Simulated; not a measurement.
## Collinear magnetic orders of YMn2Si2

Does YMn2Si2 prefer parallel or opposed moments?

Main program and level: unnamed code; PBEsol; plane-wave spin-polarised DFT, collinear, PAW, self-consistent single point; PAW set soft_1.

The database entry behind the starting cell has ideal inner coordinates that were not refined, so it need not match the best structure at ambient conditions.

In doubt: couplings from runs with rigid moments are approximate, which bears on exchange couplings and what follows from them.

### 1. The structure

It takes space group I4/mmm (No. 139, tetragonal). The conventional cell has a = 3.924 Å, b = 3.924 Å, c = 10.457 Å, α = 90.00°, β = 90.00°, γ = 90.00°. Y has 8 Si at 3.07 Å and 8 Mn at 3.27 Å nearest. Nearest to Mn lie 4 Si at 2.36 Å and 4 Mn at 2.77 Å and 4 Y at 3.27 Å. Nearest to Si lie 4 Mn at 2.36 Å and 1 Si at 2.61 Å and 4 Y at 3.07 Å. Farther neighbours are not listed.

### 2. Run 1 (ferro ++)

The first start has every moment pointing the same way.

Input file input.yaml:

```yaml
crystal:
  lattice:
    - [-1.962, 1.962, 5.2285]
    - [1.962, -1.962, 5.2285]
    - [1.962, 1.962, -5.2285]
  atoms:
    - { symbol: "Y", position: [0.0, 0.0, 0.0] }
    - { symbol: Mn, position: [0.75, 0.25, 0.5], spin: 3.5 }
    - { symbol: Mn, position: [0.25, 0.75, 0.5], spin: 3.5 }
    - { symbol: Si, position: [0.375, 0.375, 0.0] }
    - { symbol: Si, position: [0.625, 0.625, 0.0] }
magnetization:
  spin_polarized: true
kpoints:
  mp_grid: { grid: [14, 14, 14] }
hamiltonian:
  xc: pbesol
  pseudopotentials: { kind: paw, paw: { folder: soft_1 }, xc_functional: pbe }
scf:
  occupations: { method: fermi_dirac, width: 0.1 }
  lower_state_search: "off"
checkpoint:
  write: ground.run
  compress: false
  write_wavefunctions: false
  write_every: 100000
```

Run with:

```
dft run input.yaml --threads 4 --pin off --max-ram 8192MiB --backend cpu --events-out ev --progress --plain --runs-dir out
```

Numbers of over 12 decimals in the logs are rounded to 6 here.

Log:

```text
basis.fft_grid_basis auto: the FFT boxes are laid along the combinations [[1, 0, 1], [0, 1, 1], [0, 0, 1]] of the cell's own vectors, 3.924, 3.924 and 5.919 Å long. The dense box has 27×27×40 points. Along the cell's own vectors, as sized, it would have 40×40×40, 2.19 times as many. Of the 16 symmetry operations that the crystal satisfies within crystal.symmetry.tolerance (time reversal apart; of a slab, those that k [...]
Engine: dft, x86_64-unknown-linux-gnu
Pseudopotentials: kind: paw
Pseudopotential: Y, paw, valence charge 11, recommended cutoff 420 eV (normal), soft_1/Y.paw
Pseudopotential: Mn, paw, valence charge 15, recommended cutoff 420 eV (normal), soft_1/Mn.paw
Pseudopotential: Si, paw, valence charge 4, recommended cutoff 420 eV (normal), soft_1/Si.paw
Functional definition: PBEsol
  exchange = pbesol_x
  correlation = pbesol_c
Crystal: 5 atoms, lattice volume = 80.507 Å³
Basis set: ecut = 420 eV, 1581 PW (Γ), FFT grids on a1+a3, a2+a3, a3
Bands: 34, of which v1, the nominal top of the filled ones, is band 25 counted from 1 (24 counted from 0)
Symmetry: 16 space group operations
Space group: I4/mmm (ITA 139), of the structure as read, at distance tolerance 4.3e-5 Å
Magnetic group: BNS 139.531 (UNI 1191), of the structure as read, at distance tolerance 4.3e-5 Å
k-points: 244 of 2744
Non-local potential: Y, projectors of the file, l = 0: 3, l = 1: 2, l = 2: 2, l = 3: 1
Non-local potential: Mn, projectors of the file, l = 0: 3, l = 1: 2, l = 2: 3, l = 3: 1
Non-local potential: Si, projectors of the file, l = 0: 2, l = 1: 2, l = 2: 1
PAW form: soft (Blöchl's): semilocal exchange-correlation on the pseudo side does not see the compensation charge
PAW frozen core: Y, regenerated for the run's functional, and the local potential with it (the file was generated under x = pbe(κ = 0.804, μ = 0.219515), c = pbe(β = 0.066725))
PAW frozen core: Mn, regenerated for the run's functional, and the local potential with it (the file was generated under x = pbe(κ = 0.804, μ = 0.219515), c = pbe(β = 0.066725))
PAW frozen core: Si, regenerated for the run's functional, and the local potential with it (the file was generated under x = pbe(κ = 0.804, μ = 0.219515), c = pbe(β = 0.066725))
PAW one-centre angular grid: Y, 590 points (default); XC on 64 Gauss nodes
PAW one-centre angular grid: Mn, 590 points (default); XC on 64 Gauss nodes
PAW one-centre angular grid: Si, 110 points (default); XC on 64 Gauss nodes
Initial density: superposition of atomic densities (chi_scale 0.1, normalization cell, long waves kept (reshape's long-wave potential 0.00 eV rms))
Starting moments: Σ|m| = 7 μB on 2 of 5 sites
Initial wavefunctions: pseudopotential atomic-orbital guess
Functional: x = pbesol(κ = 0.804, μ = 0.123457), c = pbesol(β = 0.046)
SCF iter   1: F=—  HF=-12778.767061 eV  |F-HF|=—  |Δ(HF+E_count)|=         —  Δρ=8.09e-2 (↑8.09e-2 ↓3.40e-2)  dr2=2.65e0  dr2_m=2.13e0  M=4.538 μB ∫|m|=5.272 μB  β_m=0.30  ethr=3.10e-3  ⟨swp⟩=5.8  Hψ=67167  notcnv=0  defer=1
preconditioner: auto → Kerker (q_TF=auto, 2.512 Å⁻¹)  [metal: Δε(μ)=0.001 eV  Ē_g=9.900 eV  σ=0.100 eV  W_gap=0.00  n_scr=24 (ndim 8)  ℏωp=23.0 eV  f_vac=0.000  D(μ)=3.51/eV (n_scr^D=32)]
spin=Collinear: Kerker preconditioning applied to the charge; magnetization (m = ρ↑ − ρ↓) channel mixes plain (no charge-response kernel on spin).
SCF iter   2: F=—  HF=-12778.448416 eV  |F-HF|=—  |Δ(HF+E_count)|=   3.19e-1  Δρ=5.50e-2 (↑3.82e-2 ↓5.50e-2)  dr2=1.50e0  dr2_m=1.50e0  M=4.628 μB ∫|m|=5.430 μB  β_m=0.30  ethr=3.10e-3  ⟨swp⟩=2.1  Hψ=29271  notcnv=0  defer=423
SCF iter   3: F=—  HF=-12778.588678 eV  |F-HF|=—  |Δ(HF+E_count)|=   1.40e-1  Δρ=4.19e-2 (↑4.07e-2 ↓4.19e-2)  dr2=7.15e-1  dr2_m=1.19e0  M=4.338 μB ∫|m|=5.174 μB  β_m=0.30  ethr=3.07e-3  ⟨swp⟩=2.1  Hψ=19561  notcnv=0  defer=424
Mixer restart at iter 3: flushing history
spin-set hold released at iteration 3 (the charge has settled, or the pull on large starting moments outlasts its swing): the magnetisation degrees of freedom join the quasi-Newton model from the next iteration; the mixer history was flushed
SCF iter   4: F=—  HF=-12778.687768 eV  |F-HF|=—  |Δ(HF+E_count)|=   9.91e-2  Δρ=3.55e-2 (↑3.30e-2 ↓3.55e-2)  dr2=5.24e-1  dr2_m=8.20e-1  M=4.158 μB ∫|m|=5.000 μB  β_m=0.45  ethr=1.46e-3  ⟨swp⟩=2.0  Hψ=18344  notcnv=0  defer=427
SCF iter   5: F=—  HF=-12778.852850 eV  |F-HF|=—  |Δ(HF+E_count)|=   1.65e-1  Δρ=1.56e-2 (↑1.56e-2 ↓3.58e-3)  dr2=1.07e-1  dr2_m=6.13e-2  M=3.730 μB ∫|m|=4.470 μB  β_m=0.49  ethr=1.07e-3  ⟨swp⟩=2.7  Hψ=27504  notcnv=0  defer=443
SCF iter   6: F=—  HF=-12778.840277 eV  |F-HF|=—  |Δ(HF+E_count)|=   1.26e-2  Δρ=3.30e-3 (↑3.30e-3 ↓2.61e-3)  dr2=1.02e-2  dr2_m=4.09e-3  M=3.539 μB ∫|m|=4.235 μB  β_m=0.57  ethr=2.18e-4  ⟨swp⟩=2.4  Hψ=30519  notcnv=0  defer=349
SCF iter   7: F=—  HF=-12778.847331 eV  |F-HF|=—  |Δ(HF+E_count)|=   7.05e-3  Δρ=2.25e-3 (↑2.25e-3 ↓1.23e-3)  dr2=4.84e-3  dr2_m=1.01e-3  M=3.578 μB ∫|m|=4.247 μB  β_m=0.78  ethr=2.09e-5  ⟨swp⟩=2.0  Hψ=22394  notcnv=0  defer=349
SCF iter   8: F=—  HF=-12778.850027 eV  |F-HF|=—  |Δ(HF+E_count)|=   2.70e-3  Δρ=2.22e-3 (↑2.22e-3 ↓1.13e-3)  dr2=7.85e-3  dr2_m=3.24e-4  M=3.577 μB ∫|m|=4.224 μB  β_m=0.75  ethr=9.87e-6  ⟨swp⟩=1.7  Hψ=18436  notcnv=0  defer=349
SCF iter   9: F=—  HF=-12778.849513 eV  |F-HF|=—  |Δ(HF+E_count)|=   5.13e-4  Δρ=3.57e-4 (↑3.57e-4 ↓1.28e-4)  dr2=7.62e-5  dr2_m=2.83e-5  M=3.570 μB ∫|m|=4.203 μB  β_m=0.83  ethr=9.87e-6  ⟨swp⟩=2.0  Hψ=19679  notcnv=0  defer=349
SCF iter  10: F=—  HF=-12778.849509 eV  |F-HF|=—  |Δ(HF+E_count)|=   4.58e-6  Δρ=1.31e-4 (↑6.30e-5 ↓1.31e-4)  dr2=3.66e-5  dr2_m=1.53e-6  M=3.568 μB ∫|m|=4.197 μB  β_m=0.91  ethr=1.56e-7  ⟨swp⟩=2.4  Hψ=28098  notcnv=0  defer=348
SCF iter  11: F=—  HF=-12778.849506 eV  |F-HF|=—  |Δ(HF+E_count)|=   2.61e-6  Δρ=2.14e-5 (↑1.72e-5 ↓2.14e-5)  dr2=7.23e-7  dr2_m=1.42e-7  M=3.568 μB ∫|m|=4.196 μB  β_m=0.95  ethr=7.47e-8  ⟨swp⟩=1.4  Hψ=16768  notcnv=0  defer=348
SCF iter  12: F=—  HF=-12778.849506 eV  |F-HF|=—  |Δ(HF+E_count)|=   2.46e-9  Δρ=7.10e-6 (↑6.13e-6 ↓7.10e-6)  dr2=1.17e-7  dr2_m=9.07e-9  M=3.568 μB ∫|m|=4.195 μB  β_m=0.98  ethr=1.48e-9  ⟨swp⟩=2.1  Hψ=20849  notcnv=0  defer=348
SCF iter  13: F=-12778.849506 eV  HF=-12778.849506 eV  |F-HF|=2.06e-9  |Δ(HF+E_count)|=   7.23e-9  Δρ=1.12e-6 (↑8.92e-7 ↓1.12e-6)  dr2=2.88e-9  dr2_m=2.28e-10  M=3.567 μB ∫|m|=4.195 μB  ethr=2.04e-10  ⟨swp⟩=2.0  Hψ=30458  notcnv=0
SCF 1 converged in 13 iterations: F = -12778.849506 eV  dr2 = 2.88e-9
  greatest PAW one-centre occupation: 1.000 electrons in one spin orbital (limit 2), on the Mn atom at site 2 (counted from 0), in its partial waves of l = 0
SCF converged after 13 iterations
Magnetization: 3.5675 μB (26.2837 up, 22.7163 down)
Absolute magnetization: 4.1959 μB (∫|ρ↑−ρ↓|, with the PAW one-centre terms)
Spin contamination: 0.1735 ħ² per cell (⟨S²⟩ above its minimum at these occupations)
Per-site moments (μB) at R_I (Å): [(-0.050489, 1.265203), (1.794834, 0.972487), (1.794834, 0.972487), (-0.060919, 0.972487), (-0.060919, 0.972487)]
Free energy (F): -12778.849506 eV
Harris-Foulkes:  -12778.849506 eV  (|F-HF|=2.06e-9)
Internal energy: -12778.754075 eV  (E = F + TS)
E sigma→0 (E₀):  -12778.801791 eV
Entropy (-TS):   -0.095431 eV (-19.086 meV/atom)
Fermi energy:    12.491627 eV
--- Per-component energies (eV) ---
  E_band       = -564.692939
  E_kinetic    = 1040.097724
  E_local      = -6065.876639  (includes V_loc(G=0)·N_el)
  E_nonlocal   = 988.971465
  E_hartree    = 2397.530716
  E_xc         = -510.148696
  E_vxc        = -584.489266  (∫ρ·V_xc dr)
  E_paw        = -6352.925667  (= ΣΔE_a)
  E_vpaw       = -738.453755  (= ΣTr[D̂ρ^β])
  E_aug_tail   = 0.000297  (compensation charges beyond the density's cutoff)
  E_ewald      = -4276.954472
  E_core_change = 0.551196  (= ΣΔE_core)
  E_smearing   = -0.095431  (= −TS)
  E_closure    = 0.000000  (closes the sum)
  Σ components = -12778.849506   (vs F -12778.849506, Δ=0.00e0)
```

Wall time 16 s (4 threads of Intel Xeon Platinum 8488C (Sapphire Rapids), shared host); peak memory 1 GiB.

Site moment by atom:

| atom | site moment (μB) |
| --- | --- |
| Y1 | -0.05 |
| Mn2 | 1.79 |
| Mn3 | 1.79 |
| Si4 | -0.06 |
| Si5 | -0.06 |

The run ends ferromagnetic, with moments up to 1.79 μB.

### 3. Order 2, typed as antiferro +−

Opposed moments come next; the k mesh has the same density, so that energies compare.

input.yaml, as its differences from that of step 2:

```diff
@@ -8,3 +8,3 @@
     - { symbol: Mn, position: [0.75, 0.25, 0.5], spin: 3.5 }
-    - { symbol: Mn, position: [0.25, 0.75, 0.5], spin: 3.5 }
+    - { symbol: Mn, position: [0.25, 0.75, 0.5], spin: -3.5 }
     - { symbol: Si, position: [0.375, 0.375, 0.0] }
```

Log:

```text
[...]
Crystal: 5 atoms, lattice volume = 80.507 Å³
Basis set: ecut = 420 eV, 1581 PW (Γ), FFT grids on a1+a3, a2+a3, a3
Bands: 34, of which v1, the nominal top of the filled ones, is band 25 counted from 1 (24 counted from 0)
Symmetry: 8 space group operations
[...]
k-points: 244 of 2744 (time reversal used)
[...]
Starting moments: Σ|m| = 7 μB on 2 of 5 sites
Starting magnetic order: antiferromagnet; an inversion exchanges its spin sublattices: spin-degenerate at every k-point
[...]
SCF iter   1: F=—  HF=-12778.797229 eV  |F-HF|=—  |Δ(HF+E_count)|=         —  Δρ=5.08e-2 (↑5.08e-2 ↓5.08e-2)  dr2=2.62e0  dr2_m=1.22e0  M=0.000 μB ∫|m|=5.806 μB  β_m=0.30  ethr=3.10e-3  ⟨swp⟩=5.8  Hψ=68802  notcnv=0  defer=7
[...]
SCF iter  18: F=-12778.578165 eV  HF=-12778.578165 eV  |F-HF|=1.46e-8  |Δ(HF+E_count)|=   1.69e-7  Δρ=4.95e-6 (↑3.06e-6 ↓4.95e-6)  dr2=1.76e-8  dr2_m=9.47e-9  M=0.001 μB ∫|m|=4.409 μB  ethr=2.04e-10  ⟨swp⟩=1.0  Hψ=45254  notcnv=0
SCF 1 converged in 18 iterations: F = -12778.578165 eV  dr2 = 1.76e-8
[...]
SCF converged after 18 iterations
Magnetization: 0.0006 μB (24.5003 up, 24.4997 down)
Absolute magnetization: 4.4105 μB (∫|ρ↑−ρ↓|, with the PAW one-centre terms)
[...]
Per-site moments (μB) at R_I (Å): [(8.60563249531458e-7, 1.265203), (1.865887, 0.972487), (-1.865378, 0.972487), (8.002519187903072e-7, 0.972487), (8.002519186814278e-7, 0.972487)]
Free energy (F): -12778.578165 eV
[...]
Internal energy: -12778.357848 eV  (E = F + TS)
E sigma→0 (E₀):  -12778.468006 eV
Entropy (-TS):   -0.220317 eV (-44.063 meV/atom)
Fermi energy:    12.683494 eV
[...]
```

Elapsed: 32 s, on 4 threads; peak memory 1.2 GiB; 2.1 min of CPU time.

Site moment by atom:

| atom | site moment (μB) |
| --- | --- |
| Y1 | 0.00 |
| Mn2 | 1.87 |
| Mn3 | -1.87 |
| Si4 | 0.00 |
| Si5 | 0.00 |

The run ends antiferromagnetic, with moments up to 1.87 μB, 54.3 meV an atom above the first run in free energy.

### 4. Run 3 (antiferro q=(1/2,1/2,1/2) +−−+)

Wavevectors q are in fractions of the reciprocal vectors of the first cell as typed.

The cell is doubled to 10 atoms to hold this order.

input.yaml, the sections that differ from step 3:

```yaml
crystal:
  lattice:
    - [-3.924, 3.924, 10.457]
    - [0.0, 0.0, 10.457]
    - [0.0, 3.924, 0.0]
  atoms:
    - { symbol: "Y", position: [0.0, 0.0, 0.0] }
    - { symbol: "Y", position: [0.5, 0.0, 0.0] }
    - { symbol: Mn, position: [0.0, 0.25, 0.5], spin: 3.5 }
    - { symbol: Mn, position: [0.5, 0.25, 0.5], spin: -3.5 }
    - { symbol: Mn, position: [0.5, 0.75, 0.5], spin: -3.5 }
    - { symbol: Mn, position: [0.0, 0.75, 0.5], spin: 3.5 }
    - { symbol: Si, position: [0.0, 0.375, 0.0] }
    - { symbol: Si, position: [0.5, 0.375, 0.0] }
    - { symbol: Si, position: [0.0, 0.625, 0.0] }
    - { symbol: Si, position: [0.5, 0.625, 0.0] }
kpoints:
  mp_grid: { grid: [7, 14, 14] }
# magnetization, hamiltonian, scf, checkpoint: as in step 3
```

Log:

```text
[...]
Crystal: 10 atoms, lattice volume = 161.015 Å³
Basis set: ecut = 420 eV, 3147 PW (Γ)
Bands: 68, of which v1, the nominal top of the filled ones, is band 49 counted from 1 (48 counted from 0)
Symmetry: 16 space group operations
[...]
k-points: 144 of 1372
[...]
Starting moments: Σ|m| = 14 μB on 4 of 10 sites
[...]
Free energy (F): -25557.101879 eV
[...]
Internal energy: -25556.741929 eV  (E = F + TS)
E sigma→0 (E₀):  -25556.921904 eV
Entropy (-TS):   -0.359950 eV (-35.995 meV/atom)
Fermi energy:    12.585916 eV
[...]
[key lines of the parts left out:]
SCF converged after 13 iterations
Magnetization: 0.0000 μB (49.0000 up, 49.0000 down)
```

The job ended after 24 s (4 threads; peak memory 2 GiB).

Site moment by atom:

| atom | site moment (μB) |
| --- | --- |
| Y1 | 0.00 |
| Y2 | 0.00 |
| Mn3 | 1.85 |
| Mn4 | -1.85 |
| Mn5 | -1.85 |
| Mn6 | 1.85 |
| Si7 | 0.00 |
| Si8 | 0.00 |
| Si9 | 0.00 |
| Si10 | 0.00 |

The run ends antiferromagnetic, with moments up to 1.85 μB, 59.7 meV an atom above the first run in free energy.

### 5. Run 4 (antiferro q=(1/2,1/2,1/2) +−+−)

A self-consistent run from these starting moments shows which magnetic state they lead to.

This order needs a doubled cell of 10 atoms.

input.yaml, as its differences from that of step 4:

```diff
@@ -10,4 +10,4 @@
     - { symbol: Mn, position: [0.5, 0.25, 0.5], spin: -3.5 }
-    - { symbol: Mn, position: [0.5, 0.75, 0.5], spin: -3.5 }
-    - { symbol: Mn, position: [0.0, 0.75, 0.5], spin: 3.5 }
+    - { symbol: Mn, position: [0.5, 0.75, 0.5], spin: 3.5 }
+    - { symbol: Mn, position: [0.0, 0.75, 0.5], spin: -3.5 }
     - { symbol: Si, position: [0.0, 0.375, 0.0] }
```

Log:

```text
[...]
Crystal: 10 atoms, lattice volume = 161.015 Å³
Basis set: ecut = 420 eV, 3147 PW (Γ)
Bands: 68, of which v1, the nominal top of the filled ones, is band 49 counted from 1 (48 counted from 0)
Symmetry: 16 space group operations
[...]
k-points: 144 of 1372
[...]
Starting moments: Σ|m| = 14 μB on 4 of 10 sites
[...]
Free energy (F): -25557.739728 eV
[...]
Internal energy: -25557.554594 eV  (E = F + TS)
E sigma→0 (E₀):  -25557.647161 eV
Entropy (-TS):   -0.185135 eV (-18.513 meV/atom)
Fermi energy:    12.493351 eV
[...]
[key lines of the parts left out:]
SCF converged after 13 iterations
Magnetization: 0.0000 μB (49.0000 up, 49.0000 down)
```

It took 21 s on 4 threads; peak memory 2 GiB; 82 s of CPU time.

The run ends antiferromagnetic, with moments up to 1.84 μB, 4.07 meV an atom below the first run in free energy.

### 6. Order 5, typed as antiferro q=(0,1/2,0) +−+−

The density is converged from the given moments; the state reached depends on that start.

This order needs a doubled cell of 10 atoms.

This run holds the same structure in another cell (a 11.838 → 5.919 Å, b 10.457 → 11.838 Å, c 3.924 → 5.919 Å, α 90.0 → 141.3°, β 70.6 → 141.3°, γ 28.0 → 55.9°).

input.yaml, the sections that differ from step 5:

```yaml
crystal:
  lattice:
    - [-1.962, 1.962, 5.2285]
    - [3.924, -3.924, 10.457]
    - [1.962, 1.962, -5.2285]
  atoms:
    - { symbol: "Y", position: [0.0, 0.0, 0.0] }
    - { symbol: "Y", position: [0.0, 0.5, 0.0] }
    - { symbol: Mn, position: [0.75, 0.125, 0.5], spin: 3.5 }
    - { symbol: Mn, position: [0.75, 0.625, 0.5], spin: -3.5 }
    - { symbol: Mn, position: [0.25, 0.375, 0.5], spin: 3.5 }
    - { symbol: Mn, position: [0.25, 0.875, 0.5], spin: -3.5 }
    - { symbol: Si, position: [0.375, 0.1875, 0.0] }
    - { symbol: Si, position: [0.375, 0.6875, 0.0] }
    - { symbol: Si, position: [0.625, 0.3125, 0.0] }
    - { symbol: Si, position: [0.625, 0.8125, 0.0] }
kpoints:
  mp_grid: { grid: [14, 7, 14] }
# magnetization, hamiltonian, scf, checkpoint: as in step 5
```

Log:

```text
[...]
Crystal: 10 atoms, lattice volume = 161.015 Å³
Basis set: ecut = 420 eV, 3149 PW (Γ), FFT grids on a1+a3, a2+2a3, a3
Bands: 68, of which v1, the nominal top of the filled ones, is band 49 counted from 1 (48 counted from 0)
Symmetry: 4 space group operations
[...]
k-points: 372 of 1372
[...]
Starting moments: Σ|m| = 14 μB on 4 of 10 sites
[...]
Free energy (F): -25557.384547 eV
[...]
Internal energy: -25557.145361 eV  (E = F + TS)
E sigma→0 (E₀):  -25557.264954 eV
Entropy (-TS):   -0.239186 eV (-23.919 meV/atom)
Fermi energy:    12.504835 eV
[...]
[key lines of the parts left out:]
SCF converged after 12 iterations
Magnetization: 0.0000 μB (49.0000 up, 49.0000 down)
```

Elapsed: 52 s, on 4 threads; peak memory 3.9 GiB; 3.4 min of CPU time.

The run ends antiferromagnetic, with moments up to 1.83 μB, 31.4 meV an atom above the first run in free energy.

### 7. Energies of the orders

Lowest of the starts tried; no proof of the ground state. Ranking, by row:

| typed order | final state | order kept | energy over the lowest (meV an atom) | energy (meV a magnetic atom) | largest moment (μB) | net moment (μB a cell) | atoms |
| --- | --- | --- | --- | --- | --- | --- | --- |
| antiferro q=(1/2,1/2,1/2) +-+- | antiferromagnetic | yes | 0 | 0 | 1.837 | 0 | 10 |
| ferro ++ | ferromagnetic | yes | 4.072 | 10.18 | 1.795 | 3.567 | 5 |
| antiferro q=(0,1/2,0) +-+- | antiferromagnetic | yes | 35.52 | 88.8 | 1.83 | 0 | 10 |
| antiferro +- | antiferromagnetic | yes | 58.34 | 145.8 | 1.866 | 0.001 | 5 |
| antiferro q=(1/2,1/2,1/2) +--+ | antiferromagnetic | yes | 63.78 | 159.5 | 1.854 | 0 | 10 |

### 8. Do the couplings give these energies?

Couplings from a run on the lowest state (rigid moments), for some of the shells:

| pair | distance (Å) | mean J (meV) | range within the shell (meV) |
| --- | --- | --- | --- |
| Mn–Mn | 2.77 | 10.0 | 0 |
| Mn–Mn | 3.92 | 7.74 | 0 |
| Mn–Mn | 5.23 | -0.174 | 0 |
| Mn–Mn | 5.55 | -0.267 | 0 |
| Mn–Mn | 5.92 | 1.32 | 0 |
| Mn–Mn | 6.20 | 0.759 | 0 |
| Mn–Mn | 6.54 | -1.58 | 2.4 |
| Mn–Mn | 7.62 | -0.0766 | 0 |

With E = −Σ J e·e over ordered pairs, summed pair by pair out to 9.83 Å, the orders cost (meV a magnetic atom):

```
                   typed order  self-consistent  from the couplings
antiferro q=(1/2,1/2,1/2) +-+-              0.0                 0.0
                      ferro ++             10.2                 7.6
    antiferro q=(0,1/2,0) +-+-             88.8                90.0
                  antiferro +-            145.8                73.4
antiferro q=(1/2,1/2,1/2) +--+            159.5               125.3
```

### 9. Outcome

```json
{
  "lowest state found": "antiferromagnetic (typed antiferro q=(1/2,1/2,1/2) +−+−)",
  "largest site moment in that state": "1.84 μB",
  "net moment a cell in that state": "0 μB",
  "next state": "ferromagnetic, 10.2 meV a magnetic atom higher"
}
```

**Reading.** Of the runs that finished, the antiferromagnetic state from the start «antiferro q=(1/2,1/2,1/2) +−+−» lies lowest, with moments up to 1.84 μB, 10 meV a magnetic atom below the next, a ferromagnetic state. The moments on Mn change by no more than 4 % between the orders, so they keep their size. The couplings rank the orders otherwise than the self-consistent runs; why was not tested.

To bear in mind: Only free energies at a smearing of 0.1 eV are compared; with states at the Fermi level the differences shift at zero width. Only the starts of this study were tried, which is no proof of the ground state: further patterns and wavevectors are not in the ranking. The cell is a database entry; whether it is the phase that this substance takes at low temperature was not checked, so the results belong to this structure alone. The program's own search for lower states was off in the run that this rests on.

[Logs and program files are shortened in this print: banners, set-up blocks, solver, clock and traceback lines can be left out without a mark of their own.]

[Logs are printed without paths, hosts, clocks, repeated set-up lines and the standing remarks that a program may print on its own settings, such as how far it seeks lower states.]

[Hosts, paths, dates, database ids (printed as entryN), source tags and the programs' standing remarks are cut or masked in the printed files.]

[Where a cell is said to come from a database of computed structures, the database is the Materials Project.]
